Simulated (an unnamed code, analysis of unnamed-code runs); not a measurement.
## The substitutional impurity Li_Zn in ZnS (F-43m) at charge 0

Aim: the structure, spin and electronic states of Li_Zn in ZnS (F-43m) with charge 0. The model is a cell of 64 host atoms with 1 Zn taken out and 1 Li put in.

Method: plane-wave PAW DFT, PBE; relaxation and single points of a defect supercell, in the unnamed code.

## 1. Set-up

The cell holds 64 atoms: 31 Zn, 32 S and 1 Li. Cell: a = 10.887 Å, b = 10.887 Å, c = 10.887 Å, α = 90.0°, β = 90.0°, γ = 90.0°. It derives from ZnS (space group F-43m). Nearest the centre at fractional (0.500, 0.500, 0.500): Li57 at 0.00 Å, S31 at 2.36 Å, S53 at 2.36 Å, S8 at 2.36 Å, S46 at 2.36 Å, Zn50 at 3.85 Å, Zn28 at 3.85 Å, Zn12 at 3.85 Å.

Coordinates:

```xyz
64
Lattice="10.8871 0.0000 0.0000 0.0000 0.0000 -10.8871 0.0000 10.8871 0.0000" Properties=species:S:1:pos:R:3 pbc="T T T"
Zn    0.0000    0.0000    0.0000
Zn    0.0000    2.7218   -2.7218
Zn    2.7218    2.7218    0.0000
Zn    2.7218    0.0000   -2.7218
S     1.3609    4.0826   -1.3609
S     1.3609    1.3609   -4.0826
S     4.0826    1.3609   -1.3609
S     4.0826    4.0826   -4.0826
Zn    0.0000    5.4435    0.0000
Zn    0.0000    8.1653   -2.7218
Zn    2.7218    8.1653    0.0000
Zn    2.7218    5.4435   -2.7218
S     1.3609    9.5262   -1.3609
S     1.3609    6.8044   -4.0826
S     4.0826    6.8044   -1.3609
S     4.0826    9.5262   -4.0826
Zn    0.0000    0.0000   -5.4435
Zn    0.0000    2.7218   -8.1653
Zn    2.7218    2.7218   -5.4435
Zn    2.7218    0.0000   -8.1653
S     1.3609    4.0826   -6.8044
S     1.3609    1.3609   -9.5262
S     4.0826    1.3609   -6.8044
S     4.0826    4.0826   -9.5262
Zn    0.0000    5.4435   -5.4435
Zn    0.0000    8.1653   -8.1653
Zn    2.7218    8.1653   -5.4435
Zn    2.7218    5.4435   -8.1653
S     1.3609    9.5262   -6.8044
S     1.3609    6.8044   -9.5262
S     4.0826    6.8044   -6.8044
S     4.0826    9.5262   -9.5262
Zn    5.4435    0.0000    0.0000
Zn    5.4435    2.7218   -2.7218
Zn    8.1653    2.7218    0.0000
Zn    8.1653    0.0000   -2.7218
S     6.8044    4.0826   -1.3609
S     6.8044    1.3609   -4.0826
S     9.5262    1.3609   -1.3609
S     9.5262    4.0826   -4.0826
Zn    5.4435    5.4435    0.0000
Zn    5.4435    8.1653   -2.7218
Zn    8.1653    8.1653    0.0000
Zn    8.1653    5.4435   -2.7218
S     6.8044    9.5262   -1.3609
S     6.8044    6.8044   -4.0826
S     9.5262    6.8044   -1.3609
S     9.5262    9.5262   -4.0826
Zn    5.4435    0.0000   -5.4435
Zn    5.4435    2.7218   -8.1653
Zn    8.1653    2.7218   -5.4435
Zn    8.1653    0.0000   -8.1653
S     6.8044    4.0826   -6.8044
S     6.8044    1.3609   -9.5262
S     9.5262    1.3609   -6.8044
S     9.5262    4.0826   -9.5262
Li    5.4435    5.4435   -5.4435
Zn    5.4435    8.1653   -8.1653
Zn    8.1653    8.1653   -5.4435
Zn    8.1653    5.4435   -8.1653
S     6.8044    9.5262   -6.8044
S     6.8044    6.8044   -9.5262
S     9.5262    6.8044   -6.8044
S     9.5262    9.5262   -9.5262
```

The host's dielectric constants go in as inputs: 5.95 for the electrons alone, 9.38 with the ions, from a response run on this crystal (DFPT, PBE) at that run's own cell.

The cell's shortest repeat is 10.9 Å.

Spin is on, and the cell's moment is fixed at 1 μB.

## 2. Relaxing the atoms, PBE

Random displacements of about 0.05 Å break the site symmetry at the start, so that the relaxation can reach a distorted minimum if there is one. Forces are taken at the zone centre alone. The electron count is odd, so at least one spin is unpaired; this run locks the moment at 1 μB.

File q0_M1.relax_smeared/input.yaml:

```yaml
crystal:
  lattice:
    - [5.44352642, 0.0, 0.0]
    - [0.0, 0.0, -5.44352642]
    - [0.0, 5.44352642, 0.0]
  atoms:
    - { symbol: Zn, position: [0.0, 0.0, 0.0] }
    - { symbol: Zn, position: [0.0, 0.5, 0.5] }
    - { symbol: Zn, position: [0.5, 0.0, 0.5] }
    - { symbol: Zn, position: [0.5, 0.5, 0.0] }
    - { symbol: S, position: [0.25, 0.25, 0.75] }
    - { symbol: S, position: [0.25, 0.75, 0.25] }
    - { symbol: S, position: [0.75, 0.25, 0.25] }
    - { symbol: S, position: [0.75, 0.75, 0.75] }
  supercell: [2, 2, 2]
  defects: [{ substitution: { at: 56, symbol: Li } }]
basis:
  ecutwfc: 420
  xc_grid: 2
hamiltonian:
  xc: pbe
kpoints:
  mp_grid: { grid: [1, 1, 1] }
magnetization:
  spin_polarized: true
  initial_magnetization: 1
  spin_locking: { lock_magnetization: hard }
scf:
  occupations: { method: fermi_dirac, width: 0.01 }
  max_iter: 60
output:
  forces: true
  charged_corrections: { epsilon: 5.95, static_epsilon: 9.38 }
relax:
  f_tol: 0.01
  max_steps: 80
  random_displacement: { amplitude: 0.05, seed: 9607 }
checkpoint:
  write: "../q0_M1.relax_smeared.run"
  compress: false
  write_wavefunctions: true
  write_every: 100000
```

On the command line:

```
dft run input.yaml --threads 8 --pin off --max-ram 14131MiB --backend cpu --events-out ev --progress --plain --runs-dir out
```

Numbers of over 12 decimals in the logs are rounded to 6 here.

Log:

```text
[... repeated set-up lines and file paths are left out, and long positions are rounded to six places ...]
Engine: dft, aarch64-unknown-linux-gnu
Pseudopotentials: kind: paw
Pseudopotential: Zn, paw, valence charge 12, recommended cutoff 420 eV (normal), Zn.paw
Pseudopotential: S, paw, valence charge 6, recommended cutoff 420 eV (normal), S.paw
Pseudopotential: Li, paw, valence charge 3, recommended cutoff 420 eV (normal), Li.paw
Functional definition: PBE
  parameter kappa = 0.804
  parameter beta = 0.066725
  exchange = pbe_x(kappa = kappa, mu = beta*pi^2/3)
  correlation = pbe_c(beta = beta)
Crystal: 64 atoms, lattice volume = 1290.420 Å³
Basis set: ecut = 420 eV, 25269 PW (Γ), exchange–correlation on 150×150×150 points (8 copies of the dense FFT grid, shifted against one another)
Bands: 348, of which v1, the nominal top of the filled ones, is band 284 counted from 1 (283 counted from 0)
Symmetry: 1 space group operations
k-points: 1
Non-local potential: Zn, projectors of the file, l = 0: 2, l = 1: 2, l = 2: 3, l = 3: 1
Non-local potential: S, projectors of the file, l = 0: 2, l = 1: 2, l = 2: 2
Non-local potential: Li, projectors of the file, l = 0: 3, l = 1: 2, l = 2: 1
PAW form: soft (Blöchl's): semilocal exchange-correlation on the pseudo side does not see the compensation charge
PAW one-centre angular grid: Zn, 590 points (default); XC on 64 Gauss nodes
PAW one-centre angular grid: S, 110 points (default); XC on 64 Gauss nodes
PAW one-centre angular grid: Li, 110 points (default); XC on 64 Gauss nodes
Initial density: superposition of atomic densities (chi_scale 0.1, normalization cell, long waves kept (reshape's long-wave potential 0.07 eV rms))
Starting moments: Σ|m| = 1 μB on 64 of 64 sites
Initial wavefunctions: pseudopotential atomic-orbital guess
Functional: x = pbe(κ = 0.804, μ = 0.219515), c = pbe(β = 0.066725)
iter 1 solved again at ethr=2.66e-3 eV; its pass at ethr=3.10e-3 eV (dr2=1.51e1 eV) is discarded
SCF iter   1: F=—  HF=-132014.442028 eV  |F-HF|=—  |Δ(HF+E_count)|=         —  Δρ=2.06e-2 (↑1.98e-2 ↓2.06e-2)  dr2=1.51e1  dr2_m=1.00e-2  M=1.000 μB ∫|m|=1.011 μB  β_m=0.30  ethr=2.66e-3  ⟨swp⟩=14.0  Hψ=7250  notcnv=0  defer=6
preconditioner: auto → Kerker (q_TF=auto, 2.379 Å⁻¹)  [metal: Δε(μ)=0.017 eV  Ē_g=10.948 eV  σ=0.010 eV  W_gap=0.40  n_scr=256 (ndim 8)  ℏωp=24.6 eV  f_vac=0.000  D(μ)=48.32/eV (n_scr^D=388)]
spin=Collinear: Kerker preconditioning applied to the charge; magnetization (m = ρ↑ − ρ↓) channel mixes plain (no charge-response kernel on spin).
SCF iter   2: F=—  HF=-132012.337928 eV  |F-HF|=—  |Δ(HF+E_count)|=    2.10e0  Δρ=1.30e-2 (↑1.26e-2 ↓1.30e-2)  dr2=7.77e0  dr2_m=4.72e-3  M=1.000 μB ∫|m|=1.023 μB  β_m=0.53  ethr=2.66e-3  ⟨swp⟩=2.0  Hψ=808  notcnv=0  defer=30
SCF iter   3: F=—  HF=-132010.913158 eV  |F-HF|=—  |Δ(HF+E_count)|=    1.42e0  Δρ=5.99e-3 (↑5.86e-3 ↓5.99e-3)  dr2=1.98e0  dr2_m=4.30e-4  M=1.000 μB ∫|m|=1.059 μB  β_m=0.51  ethr=1.37e-3  ⟨swp⟩=3.0  Hψ=1164  notcnv=0  defer=62
SCF iter   4: F=—  HF=-132010.550617 eV  |F-HF|=—  |Δ(HF+E_count)|=   3.63e-1  Δρ=2.04e-3 (↑1.97e-3 ↓2.04e-3)  dr2=4.52e-1  dr2_m=1.39e-4  M=1.000 μB ∫|m|=1.082 μB  β_m=0.76  ethr=3.49e-4  ⟨swp⟩=2.0  Hψ=1308  notcnv=0  defer=112
SCF iter   5: F=—  HF=-132010.592853 eV  |F-HF|=—  |Δ(HF+E_count)|=   4.22e-2  Δρ=6.61e-4 (↑6.61e-4 ↓6.57e-4)  dr2=9.32e-2  dr2_m=1.77e-5  M=1.000 μB ∫|m|=1.087 μB  β_m=0.88  ethr=7.97e-5  ⟨swp⟩=2.0  Hψ=1168  notcnv=0  defer=112
SCF iter   6: F=—  HF=-132010.599369 eV  |F-HF|=—  |Δ(HF+E_count)|=   6.52e-3  Δρ=4.78e-4 (↑4.61e-4 ↓4.78e-4)  dr2=3.55e-2  dr2_m=1.07e-5  M=1.000 μB ∫|m|=1.084 μB  β_m=0.94  ethr=1.64e-5  ⟨swp⟩=3.0  Hψ=1107  notcnv=0  defer=112
SCF iter   7: F=—  HF=-132010.602529 eV  |F-HF|=—  |Δ(HF+E_count)|=   3.16e-3  Δρ=6.59e-4 (↑6.40e-4 ↓6.59e-4)  dr2=2.33e-2  dr2_m=4.35e-6  M=1.000 μB ∫|m|=1.082 μB  β_m=0.69  ethr=6.26e-6  ⟨swp⟩=2.0  Hψ=1320  notcnv=0  defer=112
SCF iter   8: F=—  HF=-132010.591926 eV  |F-HF|=—  |Δ(HF+E_count)|=   1.06e-2  Δρ=1.36e-4 (↑1.33e-4 ↓1.36e-4)  dr2=4.55e-3  dr2_m=8.14e-7  M=1.000 μB ∫|m|=1.081 μB  β_m=0.85  ethr=4.11e-6  ⟨swp⟩=2.0  Hψ=1102  notcnv=0  defer=112
SCF iter   9: F=—  HF=-132010.593126 eV  |F-HF|=—  |Δ(HF+E_count)|=   1.20e-3  Δρ=6.22e-5 (↑6.21e-5 ↓6.22e-5)  dr2=9.87e-4  dr2_m=1.33e-7  M=1.000 μB ∫|m|=1.081 μB  β_m=0.92  ethr=8.02e-7  ⟨swp⟩=3.0  Hψ=1166  notcnv=0  defer=112
SCF iter  10: F=—  HF=-132010.592410 eV  |F-HF|=—  |Δ(HF+E_count)|=   7.16e-4  Δρ=4.67e-5 (↑4.58e-5 ↓4.67e-5)  dr2=2.04e-4  dr2_m=9.62e-8  M=1.000 μB ∫|m|=1.081 μB  β_m=0.90  ethr=1.74e-7  ⟨swp⟩=2.0  Hψ=1094  notcnv=0  defer=112
SCF iter  11: F=—  HF=-132010.592451 eV  |F-HF|=—  |Δ(HF+E_count)|=   4.11e-5  Δρ=5.11e-5 (↑4.95e-5 ↓5.11e-5)  dr2=1.16e-4  dr2_m=3.19e-8  M=1.000 μB ∫|m|=1.081 μB  β_m=0.69  ethr=3.59e-8  ⟨swp⟩=2.0  Hψ=1086  notcnv=0  defer=112
SCF iter  12: F=—  HF=-132010.592401 eV  |F-HF|=—  |Δ(HF+E_count)|=   4.96e-5  Δρ=1.13e-5 (↑1.13e-5 ↓1.12e-5)  dr2=3.33e-5  dr2_m=1.20e-8  M=1.000 μB ∫|m|=1.081 μB  β_m=0.84  ethr=2.05e-8  ⟨swp⟩=2.0  Hψ=1086  notcnv=0  defer=112
SCF iter  13: F=—  HF=-132010.592401 eV  |F-HF|=—  |Δ(HF+E_count)|=   6.62e-7  Δρ=5.78e-6 (↑5.75e-6 ↓5.78e-6)  dr2=7.57e-6  dr2_m=2.91e-9  M=1.000 μB ∫|m|=1.081 μB  β_m=0.92  ethr=5.88e-9  ⟨swp⟩=3.0  Hψ=1150  notcnv=0  defer=112
SCF iter  14: F=-132010.592399 eV  HF=-132010.592402 eV  |F-HF|=2.83e-6  |Δ(HF+E_count)|=   8.72e-7  Δρ=6.46e-6 (↑6.25e-6 ↓6.46e-6)  dr2=1.70e-6  dr2_m=3.62e-10  M=1.000 μB ∫|m|=1.081 μB  ethr=4.41e-10  ⟨swp⟩=4.0  Hψ=2270  notcnv=0
SCF 1 converged in 14 iterations: F = -132010.592399 eV  dr2 = 1.70e-6
  greatest PAW one-centre occupation: 1.000 electrons in one spin orbital (limit 2), on the Li atom at site 56 (counted from 0), in its partial waves of l = 0
relax step   1: F+E_penalty+E_count = -132010.59239873 eV  Δ(F+E_penalty+E_count) = +0.000e0 eV  max|allowed force component| = 7.393e-1 eV/Å  Δτ_max = 0.0000 Å  (14 SCF iters, dr2 threshold 2.50e-6 eV, accepted)
[... the SCF cycles and remarks between the steps are left out from here to the last step ...]
relax step   2: F+E_penalty+E_count = -132011.09645362 eV  Δ(F+E_penalty+E_count) = -5.041e-1 eV  max|allowed force component| = 3.544e-1 eV/Å  Δτ_max = 0.0513 Å  (8 SCF iters, dr2 threshold 3.42e-5 eV, accepted)
relax step   3: F+E_penalty+E_count = -132011.28837178 eV  Δ(F+E_penalty+E_count) = -1.919e-1 eV  max|allowed force component| = 1.792e-2 eV/Å  Δτ_max = 0.0559 Å  (7 SCF iters, dr2 threshold 7.85e-6 eV, accepted)
SCF iter   1: F=—  HF=-132011.289983 eV  |F-HF|=—  |Δ(HF+E_count)|=         —  Δρ=1.33e-4 (↑1.21e-4 ↓1.33e-4)  dr2=3.70e-4  dr2_m=4.67e-6  M=1.000 μB ∫|m|=1.075 μB  β_m=0.30  ethr=1.05e-6  ⟨swp⟩=6.0  Hψ=1950  notcnv=0  defer=112
SCF iter   2: F=—  HF=-132011.289929 eV  |F-HF|=—  |Δ(HF+E_count)|=   5.41e-5  Δρ=9.32e-5 (↑8.48e-5 ↓9.32e-5)  dr2=1.80e-4  dr2_m=2.66e-6  M=1.000 μB ∫|m|=1.075 μB  β_m=0.61  ethr=6.52e-8  ⟨swp⟩=1.0  Hψ=802  notcnv=0  defer=112
SCF iter   3: F=—  HF=-132011.289898 eV  |F-HF|=—  |Δ(HF+E_count)|=   3.12e-5  Δρ=2.02e-5 (↑1.91e-5 ↓2.02e-5)  dr2=1.31e-5  dr2_m=1.67e-7  M=1.000 μB ∫|m|=1.075 μB  β_m=0.55  ethr=3.18e-8  ⟨swp⟩=2.0  Hψ=1090  notcnv=0  defer=112
SCF iter   4: F=—  HF=-132011.288934 eV  |F-HF|=—  |Δ(HF+E_count)|=   9.64e-4  Δρ=7.67e-6 (↑6.82e-6 ↓7.67e-6)  dr2=3.17e-6  dr2_m=6.62e-8  M=1.000 μB ∫|m|=1.075 μB  β_m=0.71  ethr=2.31e-9  ⟨swp⟩=2.0  Hψ=1086  notcnv=0  defer=112
SCF iter   5: F=—  HF=-132011.288934 eV  |F-HF|=—  |Δ(HF+E_count)|=   2.21e-7  Δρ=2.09e-6 (↑1.73e-6 ↓2.09e-6)  dr2=2.81e-7  dr2_m=7.44e-9  M=1.000 μB ∫|m|=1.075 μB  β_m=0.86  ethr=5.58e-10  ⟨swp⟩=2.5  Hψ=1147  notcnv=0  defer=112
SCF iter   6: F=-132011.288934 eV  HF=-132011.288934 eV  |F-HF|=1.32e-8  |Δ(HF+E_count)|=   7.75e-8  Δρ=7.80e-7 (↑7.44e-7 ↓7.80e-7)  dr2=3.08e-8  dr2_m=2.16e-10  M=1.000 μB ∫|m|=1.075 μB  ethr=1.76e-11  ⟨swp⟩=4.0  Hψ=2338  notcnv=0
SCF 4 converged in 6 iterations: F = -132011.288934 eV  dr2 = 3.08e-8
relax step   4: F+E_penalty+E_count = -132011.28893398 eV  Δ(F+E_penalty+E_count) = -5.622e-4 eV  max|allowed force component| = 1.687e-3 eV/Å  Δτ_max = 0.0050 Å  (6 SCF iters, accepted)
NSCF: frozen V_eff on 1 k-points
the band table was solved once a step of the walk had ended and its energy, with any forces and stress, was formed, with the checks that follow a solve (2614 applications of the Hamiltonian). They found nothing against the state; [...]
SCF converged after 6 iterations
Stability checked in part: among states of this total moment the steps that led to this state did not find it unstable. No probe was made; neither looks for a lower state of another moment (fixed_total_moment; see scf.lower_state_search)
Magnetization: 1.0000 μB (284.0000 up, 283.0000 down)
Absolute magnetization: 1.0798 μB (∫|ρ↑−ρ↓|, with the PAW one-centre terms)
Spin contamination: 0.0001 ħ² per cell (⟨S²⟩ above its minimum at these occupations)
Per-site moments (μB) at R_I (Å): [(0.00326534, 0.972271), (0.00347054, 0.970609), (0.00347161, 0.970702), [... 61 left out ...]
Free energy (F): -132011.288934 eV
Harris-Foulkes:  -132011.288934 eV  (|F-HF|=1.32e-8)
Internal energy: -132011.269839 eV  (E = F + TS)
E sigma→0 (E₀):  -132011.279387 eV
Entropy (-TS):   -0.019095 eV (-0.298 meV/atom)
Fermi energy:    5.431663 (↑ 6.441194, ↓ 5.431663) eV
--- Per-component energies (eV) ---
  E_band       = -98.950734
  E_kinetic    = 7506.121048
  E_local      = -64621.055239  (includes V_loc(G=0)·N_el)
  E_nonlocal   = 19923.303434
  E_hartree    = 27005.754662
  E_xc         = -7366.051084
  E_vxc        = -4416.311161  (∫ρ·V_xc dr)
  E_paw        = -75912.462833  (= ΣΔE_a)
  E_vpaw       = -12502.517857  (= ΣTr[D̂ρ^β])
  E_aug_tail   = -0.010817  (compensation charges beyond the density's cutoff)
  E_ewald      = -38546.869009
  E_smearing   = -0.019095  (= −TS)
  E_closure    = 0.000000  (closes the sum)
  Σ components = -132011.288934   (vs F -132011.288934, Δ=0.00e0)
--- Forces (eV/Å), atoms counted from 1 ---
  atom   1  Zn    -0.00012011     0.00008915     0.00015244
  atom   2  Zn     0.00000502     0.00046143     0.00049511
  [... 5 atoms left out ...]
  atom   8  S     -0.00057088    -0.00100385    -0.00001805
  [... 3 atoms left out ...]
  atom  12  Zn     0.00047772    -0.00068291     0.00013474
  [... 6 atoms left out ...]
  atom  19  Zn     0.00096216     0.00119212     0.00168779
  [... 11 atoms left out ...]
  atom  31  S      0.00003974    -0.00005417    -0.00050570
  [... 2 atoms left out ...]
  atom  34  Zn    -0.00052238     0.00078904    -0.00000650
  [... 7 atoms left out ...]
  atom  42  Zn     0.00157910    -0.00058545    -0.00004891
  [... 1 atom left out ...]
  atom  44  Zn    -0.00061304     0.00056576    -0.00013955
  [... 1 atom left out ...]
  atom  46  S     -0.00095668     0.00025336    -0.00093495
  [... 6 atoms left out ...]
  atom  53  S     -0.00115520    -0.00044481    -0.00042714
  [... 3 atoms left out ...]
  atom  57  Li     0.00096450     0.00052273     0.00030765
  [... 7 atoms left out ...]
  max |Σ_I F_I| component: 4.60e-5 eV/Å
--- Band table (eV) ---
  k-point 0 ↑: bands = ["-38.4912", "-7.5965", "-7.0830", "-7.0830", [... 340 left out ...] "12.1145", "12.2965", "12.2970", "12.2972"]
  k-point 0 ↓: bands = ["-38.4912", "-7.5740", "-7.0593", "-7.0592", [... 340 left out ...] "12.1250", "12.3041", "12.3046", "12.3048"]
--- Relaxed structure (4 steps of the walk, 4 accepted, 0 SCFs on fresh bases) ---
  F+E_penalty+E_count = -132011.28893398 eV   max|allowed force component| = 1.687e-3 eV/Å
  atoms:
    - { symbol: Zn, position: [-0.000319, -6.902653130912071e-5, -6.536244528535476e-5] }
    - { symbol: Zn, position: [-0.000480, 0.250317, 0.250295] }
    [... 5 atoms left out ...]
    - { symbol: S, position: [0.373037, 0.373353, 0.373320] }
    [... 3 atoms left out ...]
    - { symbol: Zn, position: [0.251043, 0.251361, 0.497366] }
    [... 6 atoms left out ...]
    - { symbol: Zn, position: [0.251023, 0.497404, 0.251304] }
    [... 11 atoms left out ...]
    - { symbol: S, position: [0.373026, 0.626557, 0.626582] }
    [... 2 atoms left out ...]
    - { symbol: Zn, position: [0.497070, 0.251345, 0.251321] }
    [... 7 atoms left out ...]
    - { symbol: Zn, position: [0.502248, 0.251332, 0.748573] }
    [... 1 atom left out ...]
    - { symbol: Zn, position: [0.748310, 0.251314, 0.502535] }
    [... 1 atom left out ...]
    - { symbol: S, position: [0.626312, 0.373311, 0.626571] }
    [... 6 atoms left out ...]
    - { symbol: S, position: [0.626302, 0.626569, 0.373341] }
    [... 3 atoms left out ...]
    - { symbol: Li, position: [0.499642, 0.499961, 0.499950] }
    [... 7 atoms left out ...]
```

The job ended after 60 s (8 threads of Arm Neoverse V1, shared host; peak memory 2.7 GiB).

The steps of the relaxation:

| step | energy less that of the first step (eV) | largest force component (eV/Å) |
| --- | --- | --- |
| 1 | 0.0000 | 0.7393 |
| 2 | -0.5041 | 0.3544 |
| 3 | -0.6960 | 0.0179 |
| 4 | -0.6965 | 0.0017 |

The atoms that moved most (Å, from the sites as typed, ahead of the random displacement, the mean shift of all atoms taken out):

| atom | dx | dy | dz | length |
| --- | --- | --- | --- | --- |
| Zn58 | -0.029 | -0.015 | 0.015 | 0.036 |
| Zn12 | 0.015 | -0.028 | -0.015 | 0.035 |
| Zn34 | -0.028 | 0.015 | -0.015 | 0.035 |
| Zn51 | -0.015 | 0.015 | -0.028 | 0.035 |
| Zn42 | 0.028 | -0.015 | -0.015 | 0.035 |
| Zn28 | 0.015 | 0.028 | 0.015 | 0.035 |
| Zn50 | 0.028 | 0.015 | 0.015 | 0.035 |
| Zn59 | -0.015 | -0.015 | 0.028 | 0.035 |

The largest force component ends at 0.0017 eV/Å, within the tolerance of 0.01 eV/Å. The energy fell by 0.70 eV, counted from the randomly displaced start.

Neighbours of Li57 at the end:

| atom | distance (Å) |
| --- | --- |
| S8 | 2.388 |
| S31 | 2.388 |
| S53 | 2.388 |
| S46 | 2.388 |
| Zn12 | 3.828 |
| Zn50 | 3.828 |
| Zn28 | 3.828 |
| Zn34 | 3.828 |
| Zn58 | 3.828 |
| Zn60 | 3.828 |
| Zn42 | 3.828 |
| Zn19 | 3.828 |
| Zn51 | 3.828 |
| Zn59 | 3.828 |
| Zn27 | 3.828 |
| Zn44 | 3.829 |

[end of part 1 of 3]

[Logs are printed without paths, hosts, clocks, repeated set-up lines and the standing remarks that a program may print on its own settings, such as how far it seeks lower states.]

[Hosts, paths, dates, database ids (printed as entryN), source tags and the programs' standing remarks are cut or masked in the printed files.]

[A defect's name tells the site on which it was built; relaxed atoms can leave that site.]

[For some hosts the program warned that the k-mesh of the response run may be too coarse for force constants and the static dielectric constant; such warnings are not shown here.]
